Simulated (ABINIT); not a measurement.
# GeS (Pnma): a self-consistent loop beyond G0W0, cycle by cycle, part 2 of 3

Wanted: G0W0 and self-consistent gaps of GeS (Pnma), with the cost of the cycles.

ABINIT 10.8.3; PBE and many-body steps on it, plane waves. Known limits of the many-body steps: not at the basis limit; no spin-orbit coupling; coarse k mesh.

So far. Step 5 (evGW0, cycle 1): Against G0W0 in ABINIT (1×4×4 mesh, 164 bands, screening to 106.1 eV, Godby-Needs plasmon pole), the gap moves by +0.141 eV. This first cycle still uses the starting levels; it takes the full correction, at all points of the mesh, and its linearised value is 1.674 eV. Step 6 (evGW0, cycle 2): Against the cycle before, the gap moves by −0.079 eV.

## Step 7: evGW0, cycle 3

Level of this step: evGW0 on PBE, plane waves, norm-conserving pseudopotentials (ABINIT).

The input, run.abi:

```
acell 3*1.0 Angstrom
rprim 
  10.481000000000 0.000000000000 0.000000000000
  0.000000000000 3.646000000000 0.000000000000
  0.000000000000 0.000000000000 4.299000000000
ntypat 2
znucl 32 16
natom 8
typat 1 1 1 1 2 2 2 2
xred 
  0.122100000000 0.250000000000 0.127700000000
  0.377900000000 0.750000000000 0.627700000000
  0.622100000000 0.250000000000 0.372300000000
  0.877900000000 0.750000000000 0.872300000000
  0.849500000000 0.250000000000 0.502300000000
  0.650500000000 0.750000000000 0.002300000000
  0.349500000000 0.250000000000 0.997700000000
  0.150500000000 0.750000000000 0.497700000000
pp_dirpath "pseudos"
pseudos "Ge.upf, S.upf"
ecut 56
ngkpt 1 4 4
nshiftk 1
shiftk 0 0 0
kptopt 1
chksymbreak 0
istwfk *1
occopt 1
irdwfk 1
optdriver 4
nband 164
gwcalctyp 10
ecutsigx 56
symsigma 1
nkptgw 9
kptgw 
  0.0000000000 0.0000000000 0.0000000000
  0.0000000000 0.2500000000 0.0000000000
  0.0000000000 0.5000000000 0.0000000000
  0.0000000000 0.0000000000 0.2500000000
  0.0000000000 0.2500000000 0.2500000000
  0.0000000000 0.5000000000 0.2500000000
  0.0000000000 0.0000000000 0.5000000000
  0.0000000000 0.2500000000 0.5000000000
  0.0000000000 0.5000000000 0.5000000000
bdgw 
  41 64
  41 64
  41 64
  41 64
  41 64
  41 64
  41 64
  41 64
  41 64
ecuteps 3.9
irdscr 1
ppmodel 1
irdqps 1
indata_prefix "in"
outdata_prefix "out"
tmpdata_prefix "tmp"
```

Command:

```
OMP_NUM_THREADS=1 mpirun -n 16 abinit run.abi > log
```

The log of the run:

```text
.Version 10.8.3 of ABINIT. v10.8.2 released Aug 2026.

 Symmetries : space group Pn m a (# 62); Bravais oP (primitive ortho.)
[... echo of the input left out ...]
== DATASET  1 ==================================================================
-   mpi_nproc: 16, omp_nthreads: 1 (-1 if OMP is not activated)

--- !DatasetInfo
iteration_state: {dtset: 1, }
dimensions: {natom: 8, nkpt: 9, mband: 164, nsppol: 1, nspinor: 1, nspden: 1, mpw: 22228, }
cutoff_energies: {ecut:  56.0, pawecutdg:  -1.0, }
[...]
.  kptgw no:  3; Maximum DeltaE = (  -0.006  -0.000) for band index: 23
[...]
.  kptgw no:  8; Maximum DeltaE = (  -0.002  -0.000) for band index: 23
.  kptgw no:  9; Maximum DeltaE = (  -0.009   0.001) for band index: 22

== END DATASET(S) ==============================================================
================================================================================

 -outvars: echo values of variables after computation  --------
           etotal      0.0000000000E+00
            nband         164
             nkpt           9
          spgroup          62
 [... the other variables as echoed above ...]

 Calculation completed.
```

The job ended after 9.5 min (16 MPI ranks of Arm Neoverse N1, shared host; peak memory 33 GiB).

Numbers from this step:

```
quasiparticle gap on the mesh                         : 1.743 eV
gap of the density functional on the mesh             : 1.130 eV
k of the valence top                                  : 0, 0, 0
k of the conduction bottom                            : 0, 0, 0
least direct quasiparticle gap on the computed points : 1.743 eV
```

Against the cycle before, the gap moves by +0.007 eV.

## Step 8: Screening, 1×4×4 mesh, 164 bands, screening to 106.1 eV

This step: RPA screening on PBE, plane waves, norm-conserving pseudopotentials.

The input, run.abi:

```
acell 3*1.0 Angstrom
rprim 
  10.481000000000 0.000000000000 0.000000000000
  0.000000000000 3.646000000000 0.000000000000
  0.000000000000 0.000000000000 4.299000000000
ntypat 2
znucl 32 16
natom 8
typat 1 1 1 1 2 2 2 2
xred 
  0.122100000000 0.250000000000 0.127700000000
  0.377900000000 0.750000000000 0.627700000000
  0.622100000000 0.250000000000 0.372300000000
  0.877900000000 0.750000000000 0.872300000000
  0.849500000000 0.250000000000 0.502300000000
  0.650500000000 0.750000000000 0.002300000000
  0.349500000000 0.250000000000 0.997700000000
  0.150500000000 0.750000000000 0.497700000000
pp_dirpath "pseudos"
pseudos "Ge.upf, S.upf"
ecut 56
ngkpt 1 4 4
nshiftk 1
shiftk 0 0 0
kptopt 1
chksymbreak 0
istwfk *1
occopt 1
irdwfk 1
optdriver 3
nband 164
ecuteps 3.9
inclvkb 2
awtr 1
symchi 1
gwcalctyp 10
mbpt_sciss 0.668 eV
nqptdm 1
qptdm 
  0 0 0
indata_prefix "in"
outdata_prefix "out"
tmpdata_prefix "tmp"
```

The log of the run:

```text
.Version 10.8.3 of ABINIT. v10.8.2 released Aug 2026.

 Symmetries : space group Pn m a (# 62); Bravais oP (primitive ortho.)
[... echo of the input left out ...]
== DATASET  1 ==================================================================
-   mpi_nproc: 16, omp_nthreads: 1 (-1 if OMP is not activated)

--- !DatasetInfo
iteration_state: {dtset: 1, }
dimensions: {natom: 8, nkpt: 9, mband: 164, nsppol: 1, nspinor: 1, nspden: 1, mpw: 22228, }
cutoff_energies: {ecut:  56.0, pawecutdg:  -1.0, }
electrons: {nelect:   1.12000000E+02, charge:   0.00000000E+00, occopt:   1.00000000E+00, tsmear:   1.00000000E-02, }

 SCREENING: Calculation of the susceptibility and dielectric matrices

 Based on a program developped by R.W. Godby, V. Olevano, G. Onida, and L. Reining.
 Incorporated in ABINIT by V. Olevano, G.-M. Rignanese, and M. Torrent.
.Using double precision arithmetic ; gwpc =  8

[... cell and pseudopotentials left out ...]
--------------------------------------------------------------------------------

 ==== K-mesh for the wavefunctions ====
 Number of points in the irreducible wedge :     9
[... list of points left out ...]
 Together with  8 symmetry operations and time-reversal symmetry
 yields    16 points in the full Brillouin Zone.

 ==== Q-mesh for the screening function ====
 Number of points in the irreducible wedge :     9
[... list of points left out ...]
 Together with  8 symmetry operations and time-reversal symmetry
 yields    16 points in the full Brillouin Zone.

 setmesh: FFT mesh size selected  =    90x   30x   36
          total number of points  =        97200

 vcoul_init : cutoff-mode = AUXILIARY_FUNCTION
 q-points for optical limit:   1
     1)      0.000010    0.000020    0.000030

 Dielectric matrix will be calculated only for some
 selected q points provided by the user through the input variables
 nqptdm and qptdm

- screening: taking advantage of time-reversal symmetry
- Maximum band index for partially occupied states nbvw = 56
- Remaining bands to be divided among processors   nbcw = 108
- Number of bands treated by each node ~6

 rdqps: reading QP wavefunctions of the previous step
        looking for file in_QPS
 file not found, 1st iteration initialized with KS eigenelements

 screening : performing a first self-consistency
 update of the energies in W by a scissor operator
 applying a scissor operator of [eV] :   0.668

 Number of electrons calculated from density =  112.0000; Expected =  112.0000
 average of density, n =  0.101026
 r_s =    1.3320
 omega_plasma =   30.6601 [eV]

 calculating chi0 at frequencies [eV] :
  1    0.000000E+00    0.000000E+00
  2    0.000000E+00    3.066005E+01

--------------------------------------------------------------------------------
  q-point number  1        q = ( 0.000000, 0.000000, 0.000000) [r.l.u.]
--------------------------------------------------------------------------------
[... chi0 elements left out ...]
 For q-point:  0.000010 0.000020 0.000030
  dielectric constant =  10.1936
  dielectric constant without local fields =  11.6423

  Average fulfillment of the sum rule on Im[epsilon] for q-point    1 :     32.95  [%]
[... wings left out ...]
== END DATASET(S) ==============================================================
================================================================================

 -outvars: echo values of variables after computation  --------
           etotal      0.0000000000E+00
            nband         164
             nkpt           9
          spgroup          62
 [... the other variables as echoed above ...]

 Calculation completed.
```

Elapsed: 3.3 min, on 16 MPI ranks; peak memory 20 GiB.

This step gave:

```
ε∞ with local fields, on this mesh, along the program's q direction : 10.19
the same without local fields                                       : 11.64
plasma frequency                                                    : 30.66 eV
plane waves in the screening matrix                                 : 393
```

This screening uses the functional's bands under a rigid shift, the mean opening of the cycle before.

## Step 9: Screening, 1×4×4 mesh, 164 bands, screening to 106.1 eV

This step: RPA screening on PBE from quasiparticle energies, plane waves, norm-conserving pseudopotentials.

Edit run.abi of step 8 so:

```diff
@@ -35,7 +35,14 @@
 symchi 1
+irdqps 1
 gwcalctyp 10
-mbpt_sciss 0.668 eV
-nqptdm 1
+nqptdm 8
 qptdm 
-  0 0 0
+  0.0000000000 0.2500000000 0.0000000000
+  0.0000000000 0.5000000000 0.0000000000
+  0.0000000000 0.0000000000 0.2500000000
+  0.0000000000 0.2500000000 0.2500000000
+  0.0000000000 0.5000000000 0.2500000000
+  0.0000000000 0.0000000000 0.5000000000
+  0.0000000000 0.2500000000 0.5000000000
+  0.0000000000 0.5000000000 0.5000000000
 indata_prefix "in"
```

The input, mrgscr.stdin:

```
2
merged
q0_SCR
out_SCR
1
```

Command:

```
OMP_NUM_THREADS=1 mpirun -n 16 abinit run.abi > log; mrgscr < mrgscr.stdin
```

The log of the run:

```text
.Version 10.8.3 of ABINIT. v10.8.2 released Aug 2026.

 Symmetries : space group Pn m a (# 62); Bravais oP (primitive ortho.)
[... echo of the input left out ...]
== DATASET  1 ==================================================================
-   mpi_nproc: 16, omp_nthreads: 1 (-1 if OMP is not activated)

--- !DatasetInfo
iteration_state: {dtset: 1, }
dimensions: {natom: 8, nkpt: 9, mband: 164, nsppol: 1, nspinor: 1, nspden: 1, mpw: 22228, }
cutoff_energies: {ecut:  56.0, pawecutdg:  -1.0, }
[...]
q-point number  1        q = ( 0.000000, 0.250000, 0.000000) [r.l.u.]
--------------------------------------------------------------------------------
[... chi0 elements left out ...]
  Average fulfillment of the sum rule on Im[epsilon] for q-point    2 :     34.29  [%]

--------------------------------------------------------------------------------
  q-point number  2        q = ( 0.000000, 0.500000, 0.000000) [r.l.u.]
--------------------------------------------------------------------------------
[... chi0 elements left out ...]
  Average fulfillment of the sum rule on Im[epsilon] for q-point    3 :     31.81  [%]

 [... 6 further q-points ...]
```

Run time: 3.7 min. Hardware: 16 MPI ranks; peak memory 18 GiB.

This step gave:

```
plasma frequency                    : 30.66 eV
plane waves in the screening matrix : 393
```

This screening reads the quasiparticle levels of the cycle before.

## Step 10: evGW, cycle 1

This step: evGW on PBE, plane waves, norm-conserving pseudopotentials.

Edit run.abi of step 9 so:

```diff
@@ -29,12 +29,10 @@
 irdwfk 1
-optdriver 3
+optdriver 4
 nband 164
-ecuteps 3.9
-inclvkb 2
-awtr 1
-symchi 1
-irdqps 1
 gwcalctyp 10
-nqptdm 8
-qptdm 
+ecutsigx 56
+symsigma 1
+nkptgw 9
+kptgw 
+  0.0000000000 0.0000000000 0.0000000000
   0.0000000000 0.2500000000 0.0000000000
@@ -47,2 +45,16 @@
   0.0000000000 0.5000000000 0.5000000000
+bdgw 
+  41 64
+  41 64
+  41 64
+  41 64
+  41 64
+  41 64
+  41 64
+  41 64
+  41 64
+ecuteps 3.9
+irdscr 1
+ppmodel 1
+irdqps 1
 indata_prefix "in"
```

Command:

```
OMP_NUM_THREADS=1 mpirun -n 16 abinit run.abi > log
```

The log of the run:

```text
.Version 10.8.3 of ABINIT. v10.8.2 released Aug 2026.

 Symmetries : space group Pn m a (# 62); Bravais oP (primitive ortho.)
[... echo of the input left out ...]
== DATASET  1 ==================================================================
-   mpi_nproc: 16, omp_nthreads: 1 (-1 if OMP is not activated)

--- !DatasetInfo
iteration_state: {dtset: 1, }
dimensions: {natom: 8, nkpt: 9, mband: 164, nsppol: 1, nspinor: 1, nspden: 1, mpw: 22228, }
cutoff_energies: {ecut:  56.0, pawecutdg:  -1.0, }
[...]
.  kptgw no:  3; Maximum DeltaE = (  -0.049   0.000) for band index:  3
[...]
.  kptgw no:  8; Maximum DeltaE = (  -0.054   0.002) for band index:  1
.  kptgw no:  9; Maximum DeltaE = (  -0.067   0.000) for band index: 21

== END DATASET(S) ==============================================================
================================================================================

 -outvars: echo values of variables after computation  --------
           etotal      0.0000000000E+00
            nband         164
             nkpt           9
          spgroup          62
 [... the other variables as echoed above ...]

 Calculation completed.
```

It took 10 min on 16 MPI ranks; peak memory 33 GiB; 2.7 h of CPU time.

Numbers from this step:

```yaml
quasiparticle_gap_on_the_mesh: 1.838 eV
gap_of_the_density_functional_on_the_mesh: 1.130 eV
k_of_the_valence_top: 0, 0, 0
k_of_the_conduction_bottom: 0, 0, 0
least_direct_quasiparticle_gap_on_the_computed_points: 1.838 eV
```

Against G0W0 in ABINIT (1×4×4 mesh, 164 bands, screening to 106.1 eV, Godby-Needs plasmon pole), the gap moves by +0.164 eV.

## Step 11: Screening, 1×4×4 mesh, 164 bands, screening to 106.1 eV

This step: RPA screening on PBE, plane waves, norm-conserving pseudopotentials.

The input, run.abi:

```
acell 3*1.0 Angstrom
rprim 
  10.481000000000 0.000000000000 0.000000000000
  0.000000000000 3.646000000000 0.000000000000
  0.000000000000 0.000000000000 4.299000000000
ntypat 2
znucl 32 16
natom 8
typat 1 1 1 1 2 2 2 2
xred 
  0.122100000000 0.250000000000 0.127700000000
  0.377900000000 0.750000000000 0.627700000000
  0.622100000000 0.250000000000 0.372300000000
  0.877900000000 0.750000000000 0.872300000000
  0.849500000000 0.250000000000 0.502300000000
  0.650500000000 0.750000000000 0.002300000000
  0.349500000000 0.250000000000 0.997700000000
  0.150500000000 0.750000000000 0.497700000000
pp_dirpath "pseudos"
pseudos "Ge.upf, S.upf"
ecut 56
ngkpt 1 4 4
nshiftk 1
shiftk 0 0 0
kptopt 1
chksymbreak 0
istwfk *1
occopt 1
irdwfk 1
optdriver 3
nband 164
ecuteps 3.9
inclvkb 2
awtr 1
symchi 1
gwcalctyp 10
mbpt_sciss 0.766 eV
nqptdm 1
qptdm 
  0 0 0
indata_prefix "in"
outdata_prefix "out"
tmpdata_prefix "tmp"
```

The log of the run:

```text
.Version 10.8.3 of ABINIT. v10.8.2 released Aug 2026.

 Symmetries : space group Pn m a (# 62); Bravais oP (primitive ortho.)
[... echo of the input left out ...]
== DATASET  1 ==================================================================
-   mpi_nproc: 16, omp_nthreads: 1 (-1 if OMP is not activated)

--- !DatasetInfo
iteration_state: {dtset: 1, }
dimensions: {natom: 8, nkpt: 9, mband: 164, nsppol: 1, nspinor: 1, nspden: 1, mpw: 22228, }
cutoff_energies: {ecut:  56.0, pawecutdg:  -1.0, }
[...]
[... chi0 elements left out ...]
 For q-point:  0.000010 0.000020 0.000030
  dielectric constant =  10.0009
  dielectric constant without local fields =  11.4050

  Average fulfillment of the sum rule on Im[epsilon] for q-point    1 :     33.18  [%]
[... wings left out ...]
== END DATASET(S) ==============================================================
================================================================================

 -outvars: echo values of variables after computation  --------
           etotal      0.0000000000E+00
            nband         164
             nkpt           9
          spgroup          62
 [... the other variables as echoed above ...]

 Calculation completed.
```

The job ended after 3.2 min (16 MPI ranks; peak memory 20 GiB; 51 min of CPU time).

This step gave:

- ε∞ with local fields, on this mesh, along the program's q direction: 10.00
- the same without local fields: 11.40
- plasma frequency: 30.66 eV
- plane waves in the screening matrix: 393

This screening uses the functional's bands under a rigid shift, the mean opening of the cycle before.

(Continued in part 3 of 3.)

[Paths, hosts, dates, memory and timing lines, banners, echoed tables and standing remarks are left out of the program output.]

[Logs are printed without paths, hosts, clocks, repeated set-up lines and the standing remarks that a program may print on its own settings, such as how far it seeks lower states.]

[Runs of the session that timed out or met a known fault of the program may be left out.]

[Hosts, paths, dates, database ids (printed as entryN), source tags and the programs' standing remarks are cut or masked in the printed files.]

[G0W0 gaps are taken among the corrected bands and points alone; a level outside them can change the order at an edge.]

[Where the unnamed code stands beside ABINIT at settings called matched, ABINIT's density can come from a denser mesh and the files from another edition; pairs whose starting gaps differed by over 0.03 eV were left out, so agreement reads better than it is.]
